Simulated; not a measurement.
## TePb (Fm-3m) under biaxial strain in the (111) plane

Aim: how do the optical modes of TePb (Fm-3m) shift and split under this strain?

Method: DFT PBE, scalar-relativistic, plane waves, PAW; PAW set soft_1.

## (1) Set-up

Symmetry: Fm-3m, No. 225, cubic system. The conventional cell has a = 6.462 Å, b = 6.462 Å, c = 6.462 Å, α = 90.00°, β = 90.00°, γ = 90.00°. Nearest to Te lie 6 Pb at 3.23 Å. Pb has 6 Te at 3.23 Å nearest. Farther neighbours and most contacts between anions are not listed.

## (2) Bringing the structure to rest

Harmonic phonons are second derivatives at a point where the forces vanish, and they are wanted at zero stress, so atoms and cell are relaxed first.

input.yaml

```yaml
crystal:
  lattice:
    - [0.0, 3.231, 3.231]
    - [3.231, 0.0, 3.231]
    - [3.231, 3.231, 0.0]
  atoms:
    - { symbol: Te, position: [0.5, 0.5, 0.5] }
    - { symbol: Pb, position: [0.0, 0.0, 0.0] }
kpoints:
  mp_grid: { grid: [8, 8, 8] }
hamiltonian:
  xc: pbe
  pseudopotentials: { kind: paw, paw: { folder: soft_1 } }
scf:
  occupations: { method: gaussian, width: 0.02 }
output:
  forces: true
  stress: true
  eigenvalues: true
relax:
  adjacent_minimum: "off"
  f_tol: 0.005
  max_steps: 80
  cell: { stress_tol: 0.05 }
```

On the command line:

```
dft run input.yaml --threads 4 --pin off --max-ram 10240MiB --backend cpu --events-out ev --progress --plain --runs-dir out
```

Numbers of over 12 decimals in the logs are rounded to 6 here.

Log:

```text
Engine: dft, aarch64-unknown-linux-gnu
Pseudopotentials: kind: paw
Pseudopotential: Te, paw, valence charge 16, recommended cutoff 420 eV (normal), soft_1/Te.paw
Pseudopotential: Pb, paw, valence charge 14, recommended cutoff 420 eV (normal), soft_1/Pb.paw
Functional definition: PBE
  parameter kappa = 0.804
  parameter beta = 0.066725
  exchange = pbe_x(kappa = kappa, mu = beta*pi^2/3)
  correlation = pbe_c(beta = beta)
Crystal: 2 atoms, lattice volume = 67.459 Å³
Basis set: ecut = 420 eV, 1363 PW (Γ), exchange–correlation on 64×64×64 points (8 copies of the dense FFT grid, shifted against one another)
Bands: 19, of which v1, the nominal top of the filled ones, is band 15 counted from 1 (14 counted from 0)
Symmetry: 48 space group operations
Space group: Fm-3m (ITA 225), of the structure as read, at distance tolerance 4.1e-5 Å
k-points: 29 of 512
Non-local potential: Te, projectors of the file, l = 0: 2, l = 1: 2, l = 2: 2, l = 3: 1
Non-local potential: Pb, projectors of the file, l = 0: 2, l = 1: 2, l = 2: 2, l = 3: 1
PAW form: soft (Blöchl's): semilocal exchange-correlation on the pseudo side does not see the compensation charge
PAW one-centre angular grid: Te, 590 points (default); XC on 64 Gauss nodes
PAW one-centre angular grid: Pb, 590 points (default); XC on 64 Gauss nodes
Initial density: superposition of atomic densities (chi_scale 0.1, normalization cell, long waves kept (reshape's long-wave potential 0.00 eV rms))
Initial wavefunctions: pseudopotential atomic-orbital guess
Functional: x = pbe(κ = 0.804, μ = 0.219515), c = pbe(β = 0.066725)
SCF iter   1: F=—  HF=-18890.072273 eV  |F-HF|=—  |Δ(HF+E_count)|=         —  Δρ=2.54e-2  dr2=1.23e0  ethr=3.10e-3  ⟨swp⟩=7.8  Hψ=3180  notcnv=0
preconditioner: auto → none  [insulator: Δε(μ)=0.986 eV  Ē_g=14.256 eV  σ=0.020 eV  W_gap=1.00  n_scr=14 (ndim 8)  ℏωp=20.2 eV  f_vac=0.000  D(μ)=0.00/eV (n_scr^D=0)  ε∞_Penn≈3.0]
SCF iter   2: F=—  HF=-18889.708523 eV  |F-HF|=—  |Δ(HF+E_count)|=   3.64e-1  Δρ=8.85e-3  dr2=8.87e-2  ethr=3.10e-3  ⟨swp⟩=3.7  Hψ=1304  notcnv=0
SCF iter   3: F=—  HF=-18889.677529 eV  |F-HF|=—  |Δ(HF+E_count)|=   3.10e-2  Δρ=3.61e-3  dr2=6.64e-3  ethr=2.96e-4  ⟨swp⟩=3.2  Hψ=1369  notcnv=0
SCF iter   4: F=—  HF=-18889.678638 eV  |F-HF|=—  |Δ(HF+E_count)|=   1.11e-3  Δρ=6.49e-4  dr2=2.54e-4  ethr=2.21e-5  ⟨swp⟩=2.1  Hψ=767  notcnv=0
SCF iter   5: F=—  HF=-18889.678693 eV  |F-HF|=—  |Δ(HF+E_count)|=   5.47e-5  Δρ=9.47e-5  dr2=6.51e-6  ethr=8.47e-7  ⟨swp⟩=2.7  Hψ=943  notcnv=0
SCF iter   6: F=—  HF=-18889.678699 eV  |F-HF|=—  |Δ(HF+E_count)|=   6.06e-6  Δρ=2.27e-5  dr2=2.62e-7  ethr=2.17e-8  ⟨swp⟩=2.0  Hψ=854  notcnv=0
SCF iter   7: F=-18889.678700 eV  HF=-18889.678700 eV  |F-HF|=4.94e-9  |Δ(HF+E_count)|=   3.67e-7  Δρ=3.85e-6  dr2=7.74e-9  ethr=3.33e-10  ⟨swp⟩=7.2  Hψ=2802  notcnv=0
SCF 1 converged in 7 iterations: F = -18889.678700 eV  dr2 = 7.74e-9
  greatest PAW one-centre occupation: 0.998 electrons in one spin orbital (limit 2), on the Te atom at site 0 (counted from 0), in its partial waves of l = 2
relax step   1: F+E_penalty+E_count = -18889.67869958 eV  Δ(F+E_penalty+E_count) = +0.000e0 eV  max|allowed force component| = 1.946e-29 eV/Å  Δτ_max = 0.0000 Å  P = +2.143 GPa  Ω = 67.459 Å³  (7 SCF iters, dr2 threshold 1.00e-7 eV, accepted)
Crystal: 2 atoms, lattice volume = 71.874 Å³
Basis set: ecut = 420 eV, 1411 PW (Γ), exchange–correlation on 64×64×64 points (8 copies of the dense FFT grid, shifted against one another)
Initial density: handed on by an earlier stage of this run
Initial wavefunctions: those handed on with the density
iter 1 solved again at ethr=3.44e-6 eV; its pass at ethr=3.10e-3 eV (dr2=1.03e-3 eV) is discarded
SCF iter   1: F=—  HF=-18889.698263 eV  |F-HF|=—  |Δ(HF+E_count)|=         —  Δρ=9.43e-4  dr2=8.59e-4  ethr=3.44e-6  ⟨swp⟩=3.0  Hψ=4453  notcnv=0
preconditioner: auto → none  [insulator: Δε(μ)=0.863 eV  Ē_g=14.543 eV  σ=0.020 eV  W_gap=1.00  n_scr=14 (ndim 8)  ℏωp=19.6 eV  f_vac=0.027  D(μ)=0.00/eV (n_scr^D=0)  ε∞_Penn≈2.8]
SCF iter   2: F=—  HF=-18889.698356 eV  |F-HF|=—  |Δ(HF+E_count)|=   9.23e-5  Δρ=4.47e-4  dr2=1.91e-4  ethr=2.86e-6  ⟨swp⟩=1.4  Hψ=564  notcnv=0
SCF iter   3: F=—  HF=-18889.698455 eV  |F-HF|=—  |Δ(HF+E_count)|=   9.97e-5  Δρ=1.71e-4  dr2=4.59e-5  ethr=6.38e-7  ⟨swp⟩=3.0  Hψ=935  notcnv=0
SCF iter   4: F=—  HF=-18889.698444 eV  |F-HF|=—  |Δ(HF+E_count)|=   1.15e-5  Δρ=3.93e-5  dr2=1.08e-6  ethr=1.53e-7  ⟨swp⟩=2.6  Hψ=879  notcnv=0
SCF iter   5: F=-18889.698444 eV  HF=-18889.698444 eV  |F-HF|=2.89e-8  |Δ(HF+E_count)|=   4.15e-7  Δρ=8.70e-6  dr2=3.31e-8  ethr=6.67e-10  ⟨swp⟩=7.8  Hψ=2733  notcnv=0
SCF 2 converged in 5 iterations: F = -18889.698444 eV  dr2 = 3.31e-8
relax step   2: F+E_penalty+E_count = -18889.69844427 eV  Δ(F+E_penalty+E_count) = -1.974e-2 eV  max|allowed force component| = 1.348e-29 eV/Å  Δτ_max = 0.0000 Å  P = -0.510 GPa  Ω = 71.874 Å³  energy of the carried Pulay correction = -6.504e-4 eV  (5 SCF iters, dr2 threshold 2.00e-7 eV, accepted)
Crystal: 2 atoms, lattice volume = 70.982 Å³
iter 1 solved again at ethr=2.39e-7 eV; its pass at ethr=3.10e-3 eV (dr2=7.18e-5 eV) is discarded
SCF iter   1: F=—  HF=-18889.700124 eV  |F-HF|=—  |Δ(HF+E_count)|=         —  Δρ=1.79e-4  dr2=3.02e-5  ethr=2.39e-7  ⟨swp⟩=3.0  Hψ=3894  notcnv=0
preconditioner: auto → none  [insulator: Δε(μ)=0.836 eV  Ē_g=14.582 eV  σ=0.020 eV  W_gap=1.00  n_scr=14 (ndim 8)  ℏωp=19.7 eV  f_vac=0.019  D(μ)=0.00/eV (n_scr^D=0)  ε∞_Penn≈2.8]
SCF iter   2: F=—  HF=-18889.700128 eV  |F-HF|=—  |Δ(HF+E_count)|=   3.61e-6  Δρ=8.44e-5  dr2=6.54e-6  ethr=1.01e-7  ⟨swp⟩=1.1  Hψ=553  notcnv=0
SCF iter   3: F=—  HF=-18889.700130 eV  |F-HF|=—  |Δ(HF+E_count)|=   2.60e-6  Δρ=2.94e-5  dr2=1.23e-6  ethr=2.18e-8  ⟨swp⟩=2.9  Hψ=964  notcnv=0
SCF iter   4: F=-18889.700130 eV  HF=-18889.700130 eV  |F-HF|=2.37e-9  |Δ(HF+E_count)|=   3.11e-7  Δρ=8.05e-6  dr2=4.60e-8  ethr=6.67e-10  ⟨swp⟩=4.0  Hψ=2798  notcnv=0
SCF 3 converged in 4 iterations: F = -18889.700130 eV  dr2 = 4.60e-8
relax step   3: F+E_penalty+E_count = -18889.70013015 eV  Δ(F+E_penalty+E_count) = -1.686e-3 eV  max|allowed force component| = 1.127e-29 eV/Å  Δτ_max = 0.0000 Å  P = -0.045 GPa  Ω = 70.982 Å³  energy of the carried Pulay correction = -5.244e-4 eV  (4 SCF iters, dr2 threshold 2.00e-7 eV, accepted)
Initial wavefunctions: pseudopotential atomic-orbital guess (no wavefunctions were taken with the density)
iter 1 solved again at ethr=2.93e-7 eV; its pass at ethr=3.10e-3 eV (dr2=8.80e-5 eV) is discarded
SCF iter   1: F=—  HF=-18889.700552 eV  |F-HF|=—  |Δ(HF+E_count)|=         —  Δρ=9.92e-5  dr2=6.61e-7  ethr=2.93e-7  ⟨swp⟩=3.3  Hψ=4758  notcnv=0
preconditioner: auto → none  [insulator: Δε(μ)=0.837 eV  Ē_g=14.581 eV  σ=0.020 eV  W_gap=1.00  n_scr=14 (ndim 8)  ℏωp=19.7 eV  f_vac=0.019  D(μ)=0.00/eV (n_scr^D=0)  ε∞_Penn≈2.8]
SCF iter   2: F=—  HF=-18889.700620 eV  |F-HF|=—  |Δ(HF+E_count)|=   6.75e-5  Δρ=4.80e-5  dr2=1.16e-7  ethr=2.20e-9  ⟨swp⟩=2.0  Hψ=986  notcnv=0
SCF iter   3: F=—  HF=-18889.700640 eV  |F-HF|=—  |Δ(HF+E_count)|=   1.97e-5  Δρ=1.26e-5  dr2=1.12e-8  ethr=3.85e-10  ⟨swp⟩=3.0  Hψ=986  notcnv=0
SCF iter   4: F=—  HF=-18889.700641 eV  |F-HF|=—  |Δ(HF+E_count)|=   1.40e-6  Δρ=1.81e-6  dr2=2.28e-9  ethr=3.75e-11  ⟨swp⟩=2.0  Hψ=841  notcnv=0
SCF iter   5: F=—  HF=-18889.700641 eV  |F-HF|=—  |Δ(HF+E_count)|=   1.35e-8  Δρ=5.41e-7  dr2=5.76e-11  ethr=7.61e-12  ⟨swp⟩=2.4  Hψ=831  notcnv=0
SCF iter   6: F=-18889.700641 eV  HF=-18889.700641 eV  |F-HF|=3.64e-12  |Δ(HF+E_count)|=  9.86e-10  Δρ=4.11e-8  dr2=5.25e-13  ethr=1.00e-12  ⟨swp⟩=7.0  Hψ=2845  notcnv=0
SCF 4 converged in 6 iterations: F = -18889.700641 eV  dr2 = 5.25e-13
relax step   4: F+E_penalty+E_count = -18889.70064095 eV  Δ(F+E_penalty+E_count) = -5.108e-4 eV  max|allowed force component| = 1.814e-29 eV/Å  Δτ_max = 0.0000 Å  P = -0.047 GPa  Ω = 70.982 Å³  stress off target by 4.75e-2 GPa  SCF on the basis re-selected at this cell (its energy is not comparable with the rows above)  (6 SCF iters)
basis re-selected at this cell: Δ(F+E_penalty+E_count) = -5.108e-4 eV, ΔP = -0.003 GPa vs the last step (what re-selecting the basis moved, of the pressure what is left beyond the Pulay correction that the steps carried, after the strain that the cell walked since its last selection, with what the two solves' SCF thresholds leave and, on support functions, any second-order correction that the steps lacked; it is no m [...]
SCF converged after 6 iterations
Free energy (F): -18889.700641 eV
Harris-Foulkes:  -18889.700641 eV  (|F-HF|=3.64e-12)
Internal energy: -18889.700641 eV  (E = F + TS)
E sigma→0 (E₀):  -18889.700641 eV
Fermi energy:    8.396567 eV
--- Per-component energies (eV) ---
  E_band       = -333.077928
  E_kinetic    = 463.139445
  E_local      = -2791.544664  (includes V_loc(G=0)·N_el)
  E_nonlocal   = 371.318901
  E_hartree    = 1263.719569
  E_xc         = -328.126220
  E_vxc        = -239.505807  (∫ρ·V_xc dr)
  E_paw        = -15063.288587  (= ΣΔE_a)
  E_vpaw       = -663.925004  (= ΣTr[D̂ρ^β])
  E_aug_tail   = 0.000081  (compensation charges beyond the density's cutoff)
  E_ewald      = -2804.919165
  E_smearing   = -0.000000  (= −TS)
  E_closure    = 0.000000  (closes the sum)
  Σ components = -18889.700641   (vs F -18889.700641, Δ=0.00e0)
--- Forces (eV/Å), atoms counted from 1 ---
  atom   1  Te     0.00000000    -0.00000000     0.00000000
  atom   2  Pb    -0.00000000     0.00000000     0.00000000
  max |Σ_I F_I| component: 3.52e-29 eV/Å
--- Stress (GPa, compression-positive) ---
       -0.047467      -0.000000      -0.000000
       -0.000000      -0.047467      -0.000000
       -0.000000      -0.000000      -0.047467
  P = ⅓ Tr σ = -0.0475 GPa (-0.475 kbar)
--- Band table (eV; the first three rows and the last of 29) ---
  k-point 0: bands = [... 11 lower, 2.2627, 6.8285, 6.8285, 6.8285, 12.0068, 12.0068, 12.0068, 13.9188]
  k-point 1: bands = [... 11 lower, 1.8967, 6.8659, 6.8659, 7.0196, 11.2707, 11.4583, 11.4583, 13.7636]
  k-point 2: bands = [... 11 lower, 1.0468, 6.9813, 6.9813, 7.3954, 10.1362, 10.4927, 10.4927, 14.0471]
  k-point 28: bands = [... 11 lower, 0.1778, 4.5523, 4.5523, 7.7046, 9.7113, 13.1888, 13.1888, 14.7381]
--- Relaxed structure (3 steps of the walk, 3 accepted, 1 SCFs on fresh bases) ---
  F+E_penalty+E_count = -18889.70064095 eV   max|allowed force component| = 1.814e-29 eV/Å   (the final SCF, on the basis selected at the relaxed cell)
  cell:  # Å, volume = 70.9820 Å³
    - [0, 3.286291, 3.286291]
    - [3.286291, 0, 3.286291]
    - [3.286291, 3.286291, 0]
  atoms:
    - { symbol: Te, position: [0.5, 0.5, 0.5] }
    - { symbol: Pb, position: [0, 0, 0] }
```

Wall time 2.5 s (4 threads of Arm Neoverse V2, shared host); peak memory 0.36 GiB; 8.5 s of CPU time.

The steps of the relaxation:

| step | energy less that of the first step (eV) | largest force component (eV/Å) | pressure (GPa) | volume (Å³) |
| --- | --- | --- | --- | --- |
| 1 | 0.0000 | 0.0000 | 2.14 | 67.46 |
| 2 | -0.0197 | 0.0000 | -0.51 | 71.87 |
| 3 | -0.0214 | 0.0000 | -0.04 | 70.98 |
| 4* | -0.0219 | 0.0000 | -0.05 | 70.98 |

Relaxation steps marked * repeat the geometry before them on a plane-wave basis chosen anew for their cell, so energy and pressure can jump there.

Forces are held to the 48 operations that the run works with; a distortion that breaks them can't arise in this run.

| conventional cell, symmetrised | before | after | change |
| --- | --- | --- | --- |
| a (Å) | 6.462 | 6.573 | +1.7 % |
| b (Å) | 6.462 | 6.573 | +1.7 % |
| c (Å) | 6.462 | 6.573 | +1.7 % |
| volume (Å³/atom) | 33.73 | 35.49 | +5.2 % |

The relaxed structure:

```xyz
2
Lattice="0.0000 3.2863 3.2863 3.2863 0.0000 3.2863 3.2863 3.2863 0.0000" Properties=species:S:1:pos:R:3 pbc="T T T"
Te    3.2863    3.2863    3.2863
Pb    0.0000    0.0000    0.0000
```

This step gave:

```
pressure          : -0.04747 GPa
gap on the k-mesh : 0.8368 eV
volume per atom   : 35.49 Å³
```

In this step the volume went from 33.73 to 35.49 Å³/atom.

## (3) Tight relaxation

A first tight relaxation and response on 8×8×8 k points, not shown, drew a warning on the mesh, so the tight relaxation is repeated on 16×16×16 points.

input.yaml, the sections that differ from step 2:

```yaml
crystal:
  lattice:
    - [0.0, 3.2847099401, 3.2847099401]
    - [3.2847099401, 0.0, 3.2847099401]
    - [3.2847099401, 3.2847099401, 0.0]
  atoms:
    - { symbol: Te, position: [0.5, 0.5, 0.5] }
    - { symbol: Pb, position: [0.0, 0.0, 0.0] }
kpoints:
  mp_grid: { grid: [16, 16, 16] }
scf:
  occupations: { method: fixed }
relax:
  adjacent_minimum: "off"
  f_tol: 0.001
  max_steps: 60
  cell: { stress_tol: 0.01 }
# hamiltonian, output: as in step 2
```

Log:

```text
[...]
Crystal: 2 atoms, lattice volume = 70.880 Å³
Basis set: ecut = 420 eV, 1411 PW (Γ), exchange–correlation on 64×64×64 points (8 copies of the dense FFT grid, shifted against one another)
Bands: 19, of which v1, the nominal top of the filled ones, is band 15 counted from 1 (14 counted from 0)
Symmetry: 48 space group operations
[...]
k-points: 145 of 4096
[...]
k-point 144: bands = [... 11 lower, 0.1956, 4.5647, 4.5647, 7.7243, 9.7323, 13.2122, 13.2122, 14.7627]
--- Relaxed structure (1 steps of the walk, 1 accepted, 1 SCFs on fresh bases) ---
[...]
cell:  # Å, volume = 70.8796 Å³
    - [0.0, 3.2847099401, 3.2847099401]
    - [3.2847099401, 0.0, 3.2847099401]
    - [3.2847099401, 3.2847099401, 0.0]
  atoms:
    - { symbol: Te, position: [0.500000, 0.500000, 0.500000] }
    - { symbol: Pb, position: [0.0, 0.0, 0.0] }
[key lines of the parts left out:]
SCF converged after 6 iterations
Free energy (F): -18889.700690 eV
Fermi energy:    8.000306 eV
P = ⅓ Tr σ = 0.0045 GPa (0.045 kbar)
```

Wall time 6 s (4 threads); peak memory 0.48 GiB; 23 s of CPU time.

Little changed from the start: no atom moved by 0.005 Å and no cell edge by 0.1 %.

This step gave:

```
pressure          : 0.004472 GPa
gap on the k-mesh : 0.8344 eV
volume per atom   : 35.44 Å³
```

The forces vanish by symmetry and the pressure is 0.004 GPa, within the tolerances set. The cell now holds 35.44 Å³/atom.

(Continued in part 2 of 3.)

[Logs are printed without paths, hosts, clocks, repeated set-up lines and the standing remarks that a program may print on its own settings, such as how far it seeks lower states.]

[Hosts, paths, dates, database ids (printed as entryN), source tags and the programs' standing remarks are cut or masked in the printed files.]
